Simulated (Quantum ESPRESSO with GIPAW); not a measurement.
# SiO2 (Stishovite): NMR parameters from first principles

Aim: the magnetic shielding of every site in SiO2 (Stishovite).

**The experiment.** The 29Si shift is -191.1 ppm against TMS, in “29Si NMR Chemical Shifts in Crystalline and Amorphous Silicon Nitrides” (Ponomarev et al., Materials 11, 1646 (2018); PMC6164960), quoting earlier work.

Calculated with Quantum ESPRESSO with GIPAW 8.0dev (patched build); DFT, PBEsol, plane-wave PAW (pslibrary 1.0.0 recipes), scalar-relativistic, GIPAW; a patched development version of the program.

This is a report of a sequence of runs, with most program output left out.

## (1) The structure

Symmetry: P4_2/mnm, No. 136, tetragonal system. Conventional cell: a = 4.177 Å, b = 4.177 Å, c = 2.665 Å, α = 90.00°, β = 90.00°, γ = 90.00°. Si has 6 O at 1.76 to 1.80 Å nearest. Nearest to O lie 3 Si at 1.76 to 1.80 Å. Farther neighbours and most contacts between anions are not listed.

The cell is an entry of the Crystallography Open Database.

A relaxation of the atoms beforehand (Quantum ESPRESSO with GIPAW) moved none by more than 0.003 Å.

## (2) Self-consistent run

The shielding is a linear response of the occupied states, which this run provides. It is converged far beyond what an energy needs, since the response uses the wavefunctions themselves. No empty states are asked for: the response is solved without them. The mesh has a spacing of 0.34 Å⁻¹ at most. The PAW files were made with ld1.x from the pslibrary 1.0.0 recipes, with GIPAW reconstruction switched on.

scf.in reads:

```
&control
  calculation = 'scf'
  prefix = 'x'
  outdir = './tmp/'
  pseudo_dir = './'
/
&system
  ibrav = 0
  nat = 6
  ntyp = 2
  ecutwfc = 55
  ecutrho = 330
  nbnd = 16
/
&electrons
  conv_thr = 1.0d-10
  mixing_beta = 0.7
  electron_maxstep = 100
/
ATOMIC_SPECIES
  Si 28.085 Si.pbesol-n-kjpaw_psl.1.0.0-gipaw.UPF
  O 15.999 O.pbesol-n-kjpaw_psl.1.0.0-gipaw.UPF
CELL_PARAMETERS angstrom
  4.17730000 0.00000000 0.00000000
  0.00000000 4.17730000 0.00000000
  0.00000000 0.00000000 2.66520000
ATOMIC_POSITIONS crystal
  Si 0.50000000 0.50000000 0.50000000
  Si 0.00000000 0.00000000 0.00000000
  O 0.80551360 0.19448640 0.50000000
  O 0.69448640 0.69448640 0.00000000
  O 0.19448640 0.80551360 0.50000000
  O 0.30551360 0.30551360 0.00000000
K_POINTS automatic
  5 5 7 0 0 0
```

Command:

```bash
mpirun -np 4 pw.x -nk 4 -in scf.in > scf.out
```

It took 35 s on 4 MPI ranks of Arm Neoverse V1, shared host; peak memory 0.55 GiB.

It converged in 33 cycles to an estimated accuracy of 7e-12 Ry, on 24 irreducible k-points.

## (3) GIPAW: job nmr

A uniform field breaks periodicity, so gipaw.x applies it as a wave of small q and takes the limit. It solves for the first-order states, builds the induced current and gets the field at each nucleus by Biot–Savart; the PAW spheres add what the smooth waves miss near the nuclei. pawproj makes the reconstruction use the PAW data sets' own projectors.

nmr.in reads:

```
&inputgipaw
  job = 'nmr'
  prefix = 'x'
  tmp_dir = './tmp/'
  restart_mode = 'from_scratch'
  verbosity = 'low'
  q_gipaw = 0.01
  spline_ps = .true.
  conv_threshold = 1.0d-11
  use_nmr_macroscopic_shape = .false.
  pawproj(1) = .true.
  pawproj(2) = .true.
/
```

Command:

```bash
mpirun -np 4 gipaw.x -in nmr.in > nmr.out
```

The job ended after 2.2 min (4 MPI ranks; peak memory 0.28 GiB).

The f-sum rule is met to 0.0067 of 30.8 (0.02 %). Converged shieldings require that this miss be small, but a small miss does not prove them.

From the symmetric part of each tensor, with principal values σ11 ≤ σ22 ≤ σ33: σ_iso is their mean, the span is σ33 − σ11 and the skew 3(σ_iso − σ22)/span. (gipaw.x prints an anisotropy in another convention.)

```
site  atom no.  atoms in cell  σ_iso (ppm)  span (ppm)   skew
  Si         1              2        505.3        21.9   0.84
   O         3              4        132.1        63.3  -0.06
```

The macroscopic shape term is switched off. For a spherical sample the valence susceptibility of this run would add about 11 ppm to every site, a rough estimate, since the susceptibility converges slowly and lacks part of the PAW terms. Differences within the crystal don't depend on it, but shieldings of different compounds can't be compared to better than a few ppm without it.

In this run the largest span is that of O (site symmetry m2m), with principal values 99.8, 133.4 and 163.1 ppm.

17O also has a quadrupolar coupling here. It is not given: on PAW files the efg job of this gipaw.x leaves out the augmentation charge of neighbouring atoms and can miss by tens of per cent.

## (4) From shieldings to shifts

Covalently bonded atoms count as neighbours within 1.18 times the sum of their radii. Otherwise a cation's neighbours lie within 1.2 times its shortest bond (1.3 for large cations, each anion's radius taken off where they differ), and an anion's are the cations that count it.

```
site  atom no.  atoms in cell  surroundings     bonds (Å)  σ_iso (ppm)
  Si         1              2          SiO6  1.76 to 1.80        505.3
   O         3              4  bound to Si3  1.76 to 1.80        132.1
```

## (5) Comparison with the measured values

Without a fitted line the measured shift still tests the calculation: for an exact theory σ + δ is one number for all compounds of a nucleus, up to the shape term, which is left out of σ and differs by some ppm between compounds.

```csv
"nucleus, site",σ_iso (ppm),measured δ (ppm),σ + δ (ppm),"σ + δ of other compounds, same level"
"29Si, Si",505.3,-191.1,314.2,"Li2Si2O5 317.9, LiAlSi2O6 318.4"
```

## (6) What came out

| Item | Value |
| --- | --- |
| 29Si shielding without shape term | 505.3 ppm |
| 17O shielding without shape term | 132.1 ppm |

What this shows: 29Si has one site (SiO6), with isotropic shielding 505.3 ppm (shape term left out). A shift needs a reference, δ = σ_ref − σ, fixed on measured compounds; for 29Si of this kind at this level too few were at hand, or they scattered too widely about a line, so none is given. For 29Si, σ + δ is 314.2 ppm here and 318.2 ppm on average over 2 other sites: with that reference and slope one the shift would be off by +4.0 ppm. No sound run at another cutoff or mesh is at hand, so convergence rests on the f-sum rule and on experience with these files. This build of gipaw.x prints that it is not audited and that its numbers are no references by themselves. It also reports spline_ps as false although the input sets it; why was not traced. pw.x warned of eigenvalues not converged in some cycles of 2 ground-state runs, which then met the threshold.

[Logs are printed without paths, hosts, clocks, repeated set-up lines and the standing remarks that a program may print on its own settings, such as how far it seeks lower states.]

[Hosts, paths, dates, database ids (printed as entryN), source tags and the programs' standing remarks are cut or masked in the printed files.]

[Where no reference line passes its bar on scatter, no shift is given, so a measured shift of this compound may stand uncompared.]
